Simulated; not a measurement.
# O_i (void) (0) in a 126-atom cell of Si3N4 (P6_3/m)

Wanted: the geometry of O_i (void) at charge 0 in Si3N4 (P6_3/m), and the states that it brings. We take a cell of 126 host atoms with 1 O put in.

Calculated with an electronic-structure code; plane-wave PAW DFT, PBEsol; relaxation and single points of a defect supercell.

**1. Starting point**

The cell holds 127 atoms: 54 Si, 72 N and 1 O. Its edges and angles: a = 13.206 Å, b = 13.206 Å, c = 8.731 Å, α = 90.0°, β = 90.0°, γ = 120.0°. It derives from Si3N4 (space group P6_3/m). Nearest the centre at fractional (0.000, 1.000, 0.667): O127 at 0.00 Å, N117 at 2.52 Å, N121 at 2.52 Å, N112 at 2.52 Å, N76 at 2.52 Å, N69 at 2.52 Å, N84 at 2.52 Å, Si102 at 2.79 Å.

Known beforehand: the electronic dielectric constant, (4.29, 4.29, 4.37), and the static one, (8.29, 8.29, 8.25), from a response run on this crystal (DFPT, PBEsol) at that run's own cell.

The cell's shortest repeat is 8.7 Å.

**2. Geometry, PBEsol**

Each atom starts 0.05 Å or so off its site in a random direction: a symmetric start keeps its symmetry, and would miss off-centre moves and Jahn–Teller distortions. Forces are taken at one point at (¼, ¼, ¼).

A first try with fixed occupations did not converge (100 cycles in all, 2.6 min). This run has a Fermi–Dirac width of 0.01 eV.

Input file q0.relax_smeared/input.yaml:

```yaml
crystal:
  lattice:
    - [11.43668588, 6.60297367, 0.0]
    - [-11.43668588, 6.60297367, 0.0]
    - [0.0, 0.0, 8.73076733]
  atoms:
    - { symbol: Si, position: [0.01950046, 0.80655545, 0.25] }
    - { symbol: Si, position: [0.3528338, 0.47322211, 0.25] }
    - { symbol: Si, position: [0.68616713, 0.13988878, 0.25] }
    - { symbol: Si, position: [0.21294502, 0.01950046, 0.08333333] }
    - { symbol: Si, position: [0.54627835, 0.68616713, 0.08333333] }
    - { symbol: Si, position: [0.87961168, 0.3528338, 0.08333333] }
    - { symbol: Si, position: [0.13988878, 0.45372165, 0.08333333] }
    - { symbol: Si, position: [0.47322211, 0.12038832, 0.08333333] }
    - { symbol: Si, position: [0.80655545, 0.78705498, 0.08333333] }
    - { symbol: Si, position: [0.19344455, 0.21294502, 0.25] }
    - { symbol: Si, position: [0.52677789, 0.87961168, 0.25] }
    - { symbol: Si, position: [0.86011122, 0.54627835, 0.25] }
    - { symbol: Si, position: [0.12038832, 0.6471662, 0.25] }
    - { symbol: Si, position: [0.45372165, 0.31383287, 0.25] }
    - { symbol: Si, position: [0.78705498, 0.98049954, 0.25] }
    - { symbol: Si, position: [0.31383287, 0.86011122, 0.08333333] }
    - { symbol: Si, position: [0.6471662, 0.52677789, 0.08333333] }
    - { symbol: Si, position: [0.98049954, 0.19344455, 0.08333333] }
    - { symbol: "N", position: [0.0, 0.66666667, 0.25] }
    - { symbol: "N", position: [0.33333333, 0.33333333, 0.25] }
    - { symbol: "N", position: [0.66666667, 0.0, 0.25] }
    - { symbol: "N", position: [0.0, 0.33333333, 0.08333333] }
    - { symbol: "N", position: [0.33333333, 0.0, 0.08333333] }
    - { symbol: "N", position: [0.66666667, 0.66666667, 0.08333333] }
    - { symbol: "N", position: [0.21345843, 0.45653274, 0.25] }
    - { symbol: "N", position: [0.54679176, 0.12319941, 0.25] }
    - { symbol: "N", position: [0.8801251, 0.78986608, 0.25] }
    - { symbol: "N", position: [0.09025902, 0.8801251, 0.08333333] }
    - { symbol: "N", position: [0.42359235, 0.54679176, 0.08333333] }
    - { symbol: "N", position: [0.75692569, 0.21345843, 0.08333333] }
    - { symbol: "N", position: [0.12319941, 0.57640765, 0.08333333] }
    - { symbol: "N", position: [0.45653274, 0.24307431, 0.08333333] }
    - { symbol: "N", position: [0.78986608, 0.90974098, 0.08333333] }
    - { symbol: "N", position: [0.21013392, 0.09025902, 0.25] }
    - { symbol: "N", position: [0.54346726, 0.75692569, 0.25] }
    - { symbol: "N", position: [0.87680059, 0.42359235, 0.25] }
    - { symbol: "N", position: [0.1198749, 0.21013392, 0.08333333] }
    - { symbol: "N", position: [0.45320824, 0.87680059, 0.08333333] }
    - { symbol: "N", position: [0.78654157, 0.54346726, 0.08333333] }
    - { symbol: "N", position: [0.24307431, 0.78654157, 0.25] }
    - { symbol: "N", position: [0.57640765, 0.45320824, 0.25] }
    - { symbol: "N", position: [0.90974098, 0.1198749, 0.25] }
    - { symbol: Si, position: [0.01950046, 0.80655545, 0.58333333] }
    - { symbol: Si, position: [0.3528338, 0.47322211, 0.58333333] }
    - { symbol: Si, position: [0.68616713, 0.13988878, 0.58333333] }
    - { symbol: Si, position: [0.21294502, 0.01950046, 0.41666667] }
    - { symbol: Si, position: [0.54627835, 0.68616713, 0.41666667] }
    - { symbol: Si, position: [0.87961168, 0.3528338, 0.41666667] }
    - { symbol: Si, position: [0.13988878, 0.45372165, 0.41666667] }
    - { symbol: Si, position: [0.47322211, 0.12038832, 0.41666667] }
    - { symbol: Si, position: [0.80655545, 0.78705498, 0.41666667] }
    - { symbol: Si, position: [0.19344455, 0.21294502, 0.58333333] }
    - { symbol: Si, position: [0.52677789, 0.87961168, 0.58333333] }
    - { symbol: Si, position: [0.86011122, 0.54627835, 0.58333333] }
    - { symbol: Si, position: [0.12038832, 0.6471662, 0.58333333] }
    - { symbol: Si, position: [0.45372165, 0.31383287, 0.58333333] }
    - { symbol: Si, position: [0.78705498, 0.98049954, 0.58333333] }
    - { symbol: Si, position: [0.31383287, 0.86011122, 0.41666667] }
    - { symbol: Si, position: [0.6471662, 0.52677789, 0.41666667] }
    - { symbol: Si, position: [0.98049954, 0.19344455, 0.41666667] }
    - { symbol: "N", position: [0.0, 0.66666667, 0.58333333] }
    - { symbol: "N", position: [0.33333333, 0.33333333, 0.58333333] }
    - { symbol: "N", position: [0.66666667, 0.0, 0.58333333] }
    - { symbol: "N", position: [0.0, 0.33333333, 0.41666667] }
    - { symbol: "N", position: [0.33333333, 0.0, 0.41666667] }
    - { symbol: "N", position: [0.66666667, 0.66666667, 0.41666667] }
    - { symbol: "N", position: [0.21345843, 0.45653274, 0.58333333] }
    - { symbol: "N", position: [0.54679176, 0.12319941, 0.58333333] }
    - { symbol: "N", position: [0.8801251, 0.78986608, 0.58333333] }
    - { symbol: "N", position: [0.09025902, 0.8801251, 0.41666667] }
    - { symbol: "N", position: [0.42359235, 0.54679176, 0.41666667] }
    - { symbol: "N", position: [0.75692569, 0.21345843, 0.41666667] }
    - { symbol: "N", position: [0.12319941, 0.57640765, 0.41666667] }
    - { symbol: "N", position: [0.45653274, 0.24307431, 0.41666667] }
    - { symbol: "N", position: [0.78986608, 0.90974098, 0.41666667] }
    - { symbol: "N", position: [0.21013392, 0.09025902, 0.58333333] }
    - { symbol: "N", position: [0.54346726, 0.75692569, 0.58333333] }
    - { symbol: "N", position: [0.87680059, 0.42359235, 0.58333333] }
    - { symbol: "N", position: [0.1198749, 0.21013392, 0.41666667] }
    - { symbol: "N", position: [0.45320824, 0.87680059, 0.41666667] }
    - { symbol: "N", position: [0.78654157, 0.54346726, 0.41666667] }
    - { symbol: "N", position: [0.24307431, 0.78654157, 0.58333333] }
    - { symbol: "N", position: [0.57640765, 0.45320824, 0.58333333] }
    - { symbol: "N", position: [0.90974098, 0.1198749, 0.58333333] }
    - { symbol: Si, position: [0.01950046, 0.80655545, 0.91666667] }
    - { symbol: Si, position: [0.3528338, 0.47322211, 0.91666667] }
    - { symbol: Si, position: [0.68616713, 0.13988878, 0.91666667] }
    - { symbol: Si, position: [0.21294502, 0.01950046, 0.75] }
    - { symbol: Si, position: [0.54627835, 0.68616713, 0.75] }
    - { symbol: Si, position: [0.87961168, 0.3528338, 0.75] }
    - { symbol: Si, position: [0.13988878, 0.45372165, 0.75] }
    - { symbol: Si, position: [0.47322211, 0.12038832, 0.75] }
    - { symbol: Si, position: [0.80655545, 0.78705498, 0.75] }
    - { symbol: Si, position: [0.19344455, 0.21294502, 0.91666667] }
    - { symbol: Si, position: [0.52677789, 0.87961168, 0.91666667] }
    - { symbol: Si, position: [0.86011122, 0.54627835, 0.91666667] }
    - { symbol: Si, position: [0.12038832, 0.6471662, 0.91666667] }
    - { symbol: Si, position: [0.45372165, 0.31383287, 0.91666667] }
    - { symbol: Si, position: [0.78705498, 0.98049954, 0.91666667] }
    - { symbol: Si, position: [0.31383287, 0.86011122, 0.75] }
    - { symbol: Si, position: [0.6471662, 0.52677789, 0.75] }
    - { symbol: Si, position: [0.98049954, 0.19344455, 0.75] }
    - { symbol: "N", position: [0.0, 0.66666667, 0.91666667] }
    - { symbol: "N", position: [0.33333333, 0.33333333, 0.91666667] }
    - { symbol: "N", position: [0.66666667, 0.0, 0.91666667] }
    - { symbol: "N", position: [0.0, 0.33333333, 0.75] }
    - { symbol: "N", position: [0.33333333, 0.0, 0.75] }
    - { symbol: "N", position: [0.66666667, 0.66666667, 0.75] }
    - { symbol: "N", position: [0.21345843, 0.45653274, 0.91666667] }
    - { symbol: "N", position: [0.54679176, 0.12319941, 0.91666667] }
    - { symbol: "N", position: [0.8801251, 0.78986608, 0.91666667] }
    - { symbol: "N", position: [0.09025902, 0.8801251, 0.75] }
    - { symbol: "N", position: [0.42359235, 0.54679176, 0.75] }
    - { symbol: "N", position: [0.75692569, 0.21345843, 0.75] }
    - { symbol: "N", position: [0.12319941, 0.57640765, 0.75] }
    - { symbol: "N", position: [0.45653274, 0.24307431, 0.75] }
    - { symbol: "N", position: [0.78986608, 0.90974098, 0.75] }
    - { symbol: "N", position: [0.21013392, 0.09025902, 0.91666667] }
    - { symbol: "N", position: [0.54346726, 0.75692569, 0.91666667] }
    - { symbol: "N", position: [0.87680059, 0.42359235, 0.91666667] }
    - { symbol: "N", position: [0.1198749, 0.21013392, 0.75] }
    - { symbol: "N", position: [0.45320824, 0.87680059, 0.75] }
    - { symbol: "N", position: [0.78654157, 0.54346726, 0.75] }
    - { symbol: "N", position: [0.24307431, 0.78654157, 0.91666667] }
    - { symbol: "N", position: [0.57640765, 0.45320824, 0.91666667] }
    - { symbol: "N", position: [0.90974098, 0.1198749, 0.91666667] }
    - { symbol: O, position: [0.0, 1.0, 0.666667] }
  host:
    repeats: [1, 1, 3]
    atoms:
      - { symbol: Si, position: [0.01950046, 0.80655545, 0.75] }
      - { symbol: Si, position: [0.3528338, 0.47322211, 0.75] }
      # ... 40 more atoms of the perfect host
basis:
  ecutwfc: 420
  xc_grid: 2
hamiltonian:
  xc: pbesol
  pseudopotentials: { kind: paw, paw: { folder: soft_1 }, xc_functional: pbe }
kpoints:
  mp_grid: { grid: [1, 1, 1], shift: [0.25, 0.25, 0.25] }
scf:
  occupations: { method: fermi_dirac, width: 0.01 }
  max_iter: 100
output:
  forces: true
  charged_corrections:
    epsilon: [4.29, 4.29, 4.37]
    static_epsilon: [8.29, 8.29, 8.25]
    defect_position: [0.0, 1.0, 0.666667]
relax:
  f_tol: 0.02
  max_steps: 80
  random_displacement: { amplitude: 0.05, seed: 2160 }
checkpoint:
  write: "../q0.relax_smeared.run"
  compress: false
  write_wavefunctions: true
  write_every: 100000
```

Run with:

```bash
$ dft run input.yaml --threads 4 --pin off --max-ram 15073MiB --backend cpu --events-out ev --progress --plain --runs-dir out
```

Numbers of over 12 decimals in the logs are rounded to 6 here.

What it wrote:

```text
[... repeated set-up lines and file paths are left out, and long positions are rounded to six places ...]
Engine: dft, aarch64-unknown-linux-gnu
Pseudopotentials: kind: paw
Pseudopotential: Si, paw, valence charge 4, recommended cutoff 420 eV (normal), soft_1/Si.paw
Pseudopotential: N, paw, valence charge 5, recommended cutoff 420 eV (normal), soft_1/N.paw
Pseudopotential: O, paw, valence charge 6, recommended cutoff 420 eV (normal), soft_1/O.paw
Functional definition: PBEsol
  exchange = pbesol_x
  correlation = pbesol_c
Crystal: 127 atoms, lattice volume = 1318.628 Å³
Basis set: ecut = 420 eV, 25805 PW (Γ), exchange–correlation on 180×180×120 points (8 copies of the dense FFT grid, shifted against one another)
Bands: 418, of which v1, the nominal top of the filled ones, is band 291 counted from 1 (290 counted from 0)
Symmetry: 1 space group operations
k-points: 1
Non-local potential: Si, projectors of the file, l = 0: 2, l = 1: 2, l = 2: 1
Non-local potential: N, projectors of the file, l = 0: 2, l = 1: 2, l = 2: 1
Non-local potential: O, projectors of the file, l = 0: 2, l = 1: 2, l = 2: 1
PAW form: soft (Blöchl's): semilocal exchange-correlation on the pseudo side does not see the compensation charge
PAW frozen core: Si, regenerated for the run's functional, and the local potential with it (the file was generated under x = pbe(κ = 0.804, μ = 0.219515), c = pbe(β = 0.066725))
PAW frozen core: N, regenerated for the run's functional, and the local potential with it (the file was generated under x = pbe(κ = 0.804, μ = 0.219515), c = pbe(β = 0.066725))
PAW frozen core: O, regenerated for the run's functional, and the local potential with it (the file was generated under x = pbe(κ = 0.804, μ = 0.219515), c = pbe(β = 0.066725))
PAW one-centre angular grid: Si, 110 points (default); XC on 64 Gauss nodes
PAW one-centre angular grid: N, 110 points (default); XC on 64 Gauss nodes
PAW one-centre angular grid: O, 110 points (default); XC on 64 Gauss nodes
Initial density: superposition of atomic densities (chi_scale 0.1, normalization cell), built separately for each of the 2 bonded fragments (scf.initial_density.interfragment_charge_transfer: auto; true builds it for the cell as a whole; [...]
Initial wavefunctions: pseudopotential atomic-orbital guess
Functional: x = pbesol(κ = 0.804, μ = 0.123457), c = pbesol(β = 0.046)
SCF iter   1: F=—  HF=-61609.682608 eV  |F-HF|=—  |Δ(HF+E_count)|=         —  Δρ=1.49e-1  dr2=3.03e2  ethr=3.10e-3  ⟨swp⟩=6.0  Hψ=1894  notcnv=0  defer=44
preconditioner: auto → Resta (q_TF=auto, 2.381 Å⁻¹)  ε∞=3.6  [insulator: Δε(μ)=0.059 eV  Ē_g=15.246 eV  σ=0.010 eV  W_gap=0.90  n_scr=282 (ndim 8)  ℏωp=24.7 eV  f_vac=0.008  D(μ)=18.95/eV (n_scr^D=82)  ε∞_Penn≈3.6]
SCF iter   2: F=—  HF=-61524.565080 eV  |F-HF|=—  |Δ(HF+E_count)|=    8.51e1  Δρ=5.95e-2  dr2=3.91e1  ethr=3.10e-3  ⟨swp⟩=4.0  Hψ=1001  notcnv=0  defer=120
SCF iter   3: F=—  HF=-61515.487391 eV  |F-HF|=—  |Δ(HF+E_count)|=    9.08e0  Δρ=3.40e-2  dr2=6.30e0  ethr=3.10e-3  ⟨swp⟩=3.0  Hψ=603  notcnv=0  defer=120
SCF iter   4: F=—  HF=-61514.179842 eV  |F-HF|=—  |Δ(HF+E_count)|=    1.31e0  Δρ=1.22e-2  dr2=1.17e0  ethr=1.08e-3  ⟨swp⟩=2.0  Hψ=490  notcnv=0  defer=120
SCF iter   5: F=—  HF=-61514.478894 eV  |F-HF|=—  |Δ(HF+E_count)|=   2.99e-1  Δρ=2.24e-2  dr2=2.11e0  ethr=2.01e-4  ⟨swp⟩=2.0  Hψ=559  notcnv=0  defer=120
SCF iter   6: F=—  HF=-61514.163281 eV  |F-HF|=—  |Δ(HF+E_count)|=   3.16e-1  Δρ=9.98e-3  dr2=5.59e-1  ethr=2.01e-4  ⟨swp⟩=2.0  Hψ=301  notcnv=0  defer=120
SCF iter   7: F=—  HF=-61514.163826 eV  |F-HF|=—  |Δ(HF+E_count)|=   5.46e-4  Δρ=1.27e-2  dr2=8.64e-1  ethr=9.60e-5  ⟨swp⟩=1.0  Hψ=298  notcnv=0  defer=120
SCF iter   8: F=—  HF=-61514.284080 eV  |F-HF|=—  |Δ(HF+E_count)|=   1.20e-1  Δρ=1.89e-2  dr2=1.70e0  ethr=9.60e-5  ⟨swp⟩=2.0  Hψ=490  notcnv=0  defer=120
[...]
relax step  10: F+E_penalty+E_count = -61520.06991625 eV  Δ(F+E_penalty+E_count) = -8.982e-1 eV  max|allowed force component| = 3.073e0 eV/Å  Δτ_max = 0.1995 Å  (6 SCF iters, dr2 threshold 1.00e-4 eV, accepted)
relax step  12: F+E_penalty+E_count = -61520.86570130 eV  Δ(F+E_penalty+E_count) = -4.929e-2 eV  max|allowed force component| = 3.328e0 eV/Å  Δτ_max = 0.1948 Å  (6 SCF iters, dr2 threshold 1.00e-4 eV, accepted)
relax step  14: F+E_penalty+E_count = -61521.13695452 eV  Δ(F+E_penalty+E_count) = -6.141e-2 eV  max|allowed force component| = 6.018e-1 eV/Å  Δτ_max = 0.0468 Å  (5 SCF iters, dr2 threshold 2.85e-5 eV, accepted)
relax step  16: F+E_penalty+E_count = -61521.24003650 eV  Δ(F+E_penalty+E_count) = -4.337e-2 eV  max|allowed force component| = 6.675e-1 eV/Å  Δτ_max = 0.0746 Å  (5 SCF iters, dr2 threshold 1.00e-4 eV, accepted)
relax step  18: F+E_penalty+E_count = -61521.26772661 eV  Δ(F+E_penalty+E_count) = -2.769e-2 eV  max|allowed force component| = 1.137e-1 eV/Å  Δτ_max = 0.0490 Å  (8 SCF iters, accepted)
relax step  20: F+E_penalty+E_count = -61521.26981240 eV  Δ(F+E_penalty+E_count) = -3.756e-4 eV  max|allowed force component| = 9.338e-3 eV/Å  Δτ_max = 0.0030 Å  (6 SCF iters, accepted)
NSCF: frozen V_eff on 1 k-points
[...]
SCF converged after 6 iterations
Free energy (F): -61521.269812 eV
Harris-Foulkes:  -61521.269812 eV  (|F-HF|=2.49e-9)
Internal energy: -61521.269812 eV  (E = F + TS)
E sigma→0 (E₀):  -61521.269812 eV
Fermi energy:    10.077718 eV
--- Per-component energies (eV) ---
  E_band       = 506.848667
  E_kinetic    = 12123.089138
  E_local      = -18466.972852  (includes V_loc(G=0)·N_el)
  E_nonlocal   = 3724.136670
  E_hartree    = 6495.446540
  E_xc         = -7445.904037
  E_vxc        = -8224.057787  (∫ρ·V_xc dr)
  E_paw        = -35951.159265  (= ΣΔE_a)
  E_vpaw       = -1640.304719  (= ΣTr[D̂ρ^β])
  E_aug_tail   = 0.065261  (compensation charges beyond the density's cutoff)
  E_ewald      = -22003.733947
  E_core_change = 3.762680  (= ΣΔE_core)
  E_smearing   = -0.000000  (= −TS)
  E_closure    = 0.000000  (closes the sum)
  Σ components = -61521.269812   (vs F -61521.269812, Δ=0.00e0)
--- Forces (eV/Å), atoms counted from 1 ---
  atom   1  Si    -0.00032328    -0.00199646    -0.00096745
  atom   2  Si    -0.00163331    -0.00145944    -0.00103008
  [... 66 atoms left out ...]
  atom  69  N     -0.00042275     0.00084215     0.00053979
  [... 6 atoms left out ...]
  atom  76  N     -0.00180341     0.00782993    -0.00171139
  [... 7 atoms left out ...]
  atom  84  N      0.00151658     0.00167026    -0.00019816
  [... 3 atoms left out ...]
  atom  88  Si     0.00759824    -0.00358818     0.00225320
  [... 4 atoms left out ...]
  atom  93  Si    -0.00187503     0.00315509     0.00091549
  [... 8 atoms left out ...]
  atom 102  Si    -0.00187635    -0.00442095     0.00313628
  [... 9 atoms left out ...]
  atom 112  N     -0.00152901     0.00163756     0.00077593
  [... 4 atoms left out ...]
  atom 117  N      0.00263150     0.00322416    -0.00130785
  [... 3 atoms left out ...]
  atom 121  N     -0.00389389     0.00374519     0.00563669
  [... 5 atoms left out ...]
  atom 127  O      0.00374068    -0.00016363    -0.00369701
  max |Σ_I F_I| component: 9.53e-5 eV/Å
--- Band table (eV) ---
  k-point 0: bands = ["-12.9919", "-9.7556", "-9.6033", "-9.5535", [... 410 left out ...] "17.2048", "17.2312", "17.2542", "17.2642"]
--- Relaxed structure (20 steps of the walk, 19 accepted, 0 SCFs on fresh bases) ---
  F+E_penalty+E_count = -61521.26981240 eV   max|allowed force component| = 9.338e-3 eV/Å
  atoms:
    - { symbol: Si, position: [0.019356, 0.806156, 0.249097] }
    - { symbol: Si, position: [0.352749, 0.472942, 0.249093] }
    [... 66 atoms left out ...]
    - { symbol: N, position: [0.880315, 0.790249, 0.582539] }
    [... 6 atoms left out ...]
    - { symbol: N, position: [0.214172, 0.091597, 0.581051] }
    [... 7 atoms left out ...]
    - { symbol: N, position: [0.899151, 0.123380, 0.576390] }
    [... 3 atoms left out ...]
    - { symbol: Si, position: [0.212525, 0.019383, 0.749065] }
    [... 4 atoms left out ...]
    - { symbol: Si, position: [0.807396, 0.789020, 0.749075] }
    [... 8 atoms left out ...]
    - { symbol: Si, position: [0.972147, 0.180524, 0.749088] }
    [... 9 atoms left out ...]
    - { symbol: N, position: [0.091070, 0.879472, 0.749089] }
    [... 4 atoms left out ...]
    - { symbol: N, position: [0.789399, 0.911268, 0.749095] }
    [... 3 atoms left out ...]
    - { symbol: N, position: [0.125850, 0.207439, 0.749084] }
    [... 5 atoms left out ...]
    - { symbol: O, position: [0.029414, 1.082303, 0.749182] }
```

Wall time 12 min (4 threads of Arm Neoverse V1, shared host); peak memory 3.1 GiB.

Relaxation path:

```csv
step,energy less that of the first step (eV),largest force component (eV/Å)
1,0.0000,3.2543
2,-3.0860,1.9848
3,-4.6868,0.1010
4,-4.6929,0.0277
5,-4.6942,0.0190
6,-4.6947,0.0163
7,-4.6954,0.0185
8,-4.7232,0.4174
9,-5.0189,1.8298
10,-5.9171,3.0734
11,-6.6636,1.9817
12,-6.7129,3.3275
13,-6.9227,0.6754
14,-6.9841,0.6018
15,-7.0438,0.8551
16,-7.0872,0.6675
17,-7.0595,0.7800
18,-7.1149,0.1137
19,-7.1166,0.0435
20,-7.1170,0.0093
```

Relaxation step 17 was tried and not accepted.

The atoms that moved most (Å, from the sites as typed, ahead of the random displacement, the mean shift of all atoms taken out):

```csv
atom,dx,dy,dz,length
O127,-0.601,0.737,0.723,1.194
N84,-0.158,-0.048,-0.058,0.175
N126,-0.157,-0.048,0.047,0.171
Si102,0.056,-0.142,-0.006,0.152
Si52,0.059,0.043,-0.076,0.105
N121,0.103,0.021,-0.006,0.105
Si94,0.060,0.043,0.064,0.098
N106,0.067,-0.046,-0.006,0.081
```

The largest force component ends at 0.0093 eV/Å, within the tolerance of 0.02 eV/Å. The energy fell by 7.12 eV, counted from the randomly displaced start.

Neighbours of O127 at the end:

```csv
atom,distance (Å)
N121,1.499
Si102,1.799
N126,2.541
N84,2.542
Si94,2.544
Si52,2.545
N118,2.797
N76,2.797
N117,2.826
```

Among the atoms that came to bonding distance: Si102–O127 1.80 Å (from 2.79); N121–O127 1.50 Å (from 2.52).

[end of part 1 of 2]

[Logs are printed without paths, hosts, clocks, repeated set-up lines and the standing remarks that a program may print on its own settings, such as how far it seeks lower states.]

[Hosts, paths, dates, database ids (printed as entryN), source tags and the programs' standing remarks are cut or masked in the printed files.]

[A defect's name tells the site on which it was built; relaxed atoms can leave that site.]

[For some hosts the program warned that the k-mesh of the response run may be too coarse for force constants and the static dielectric constant; such warnings are not shown here.]
